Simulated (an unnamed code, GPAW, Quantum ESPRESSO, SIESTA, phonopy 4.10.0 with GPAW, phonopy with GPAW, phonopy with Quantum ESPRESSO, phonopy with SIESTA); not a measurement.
## Germanium: heat capacity C_V against temperature, fitted and tested on a withheld row

System: Germanium, 2 Ge in the cell, space group Fd-3m. Cell as run: a = 3.983, b = 3.983, c = 3.983 Å, angles 60.0, 60.0, 60.0°, 2 atoms.

Method: DFT LDA, scalar-relativistic, plane waves, GPAW PAW setups (phonopy 4.10.0 with GPAW 26.7.0). Settings shared by all rows: cutoff 600 eV, smearing width 0.1 eV, 6×6×6 k-mesh, own relaxed cell on, 2×2×2 supercell, displacement 0.02 Å, n displaced cells 1. These are harmonic frequencies at zero temperature: anharmonic shifts and linewidths and thermal expansion are left out. The q mesh stands for a supercell only 8.0 Å across, so branches between the solved wavevectors are rough.

Harmonic thermodynamic functions per atom, summed by phonopy over a mesh off the zone centre; melting is ignored.

The table, with one value held back:

| temperature (K) | heat capacity C_V (J/mol-atom/K) |
| --- | --- |
| 0 | 0.00 |
| 50 | 6.86 |
| 100 | 13.99 |
| 200 | 20.88 |
| 300 | 22.97 |
| 400 | ? |
| 500 | 24.20 |
| 600 | 24.42 |
| 700 | 24.56 |
| 800 | 24.65 |
| 900 | 24.71 |
| 1000 | 24.75 |

**Question.** Choose a law, fit it, and give the withheld heat capacity C_V (temperature = 400 K).

**Law.** At high temperature the harmonic heat capacity approaches 3R as C_V = 3R (1 − Θ²/20T² + b/T⁴), a parabola in 1/T², with Θ the second-moment Debye temperature. Only rows above 0.85 × 3R are used. In symbols, C_V = c0 + c1 w + c2 w², w = 10⁴/T², with heat capacity C_V in J/mol-atom/K.

**Fit.** Least squares on 7 rows gives c0 = 24.9418, c1 = -19.011 and c2 = 11.379.

| temperature (K) | w | computed | fit | computed − fit |
| --- | --- | --- | --- | --- |
| 300 | 0.11111 | 22.97 | 22.970 | 0.000 |
| 500 | 0.04 | 24.20 | 24.200 | 0.000 |
| 600 | 0.027778 | 24.42 | 24.422 | -0.002 |
| 700 | 0.020408 | 24.56 | 24.559 | 0.001 |
| 800 | 0.015625 | 24.65 | 24.648 | 0.002 |
| 900 | 0.012346 | 24.71 | 24.709 | 0.001 |
| 1000 | 0.01 | 24.75 | 24.753 | -0.003 |

The intercept, 24.94, stands against 3R = 24.94 J/(mol K). From the linear term, Θ = √(−20 × 10⁴ c1 / c0) = 390 K.

**Prediction.** At temperature = 400 K, w = 0.0625, so the law predicts 23.798 J/mol-atom/K. The computed value is 23.80 J/mol-atom/K, within one unit of its last digit of the prediction. The row lies between fitted rows, so this is an interpolation. The miss is of the size of the rounding of the printed values.

Measured cost: 5.6 min on 4 MPI ranks of Intel Xeon at 2.70GHz, shared host (GPAW, forces on displaced supercells, LDA, Ge, 2 atoms in the unit cell, k-mesh 6×6×6, supercell 2×2×2).

[Hosts, paths, dates, database ids (printed as entryN), source tags and the programs' standing remarks are cut or masked in the printed files.]

[This study's Quantum ESPRESSO runs used version 7.5.]
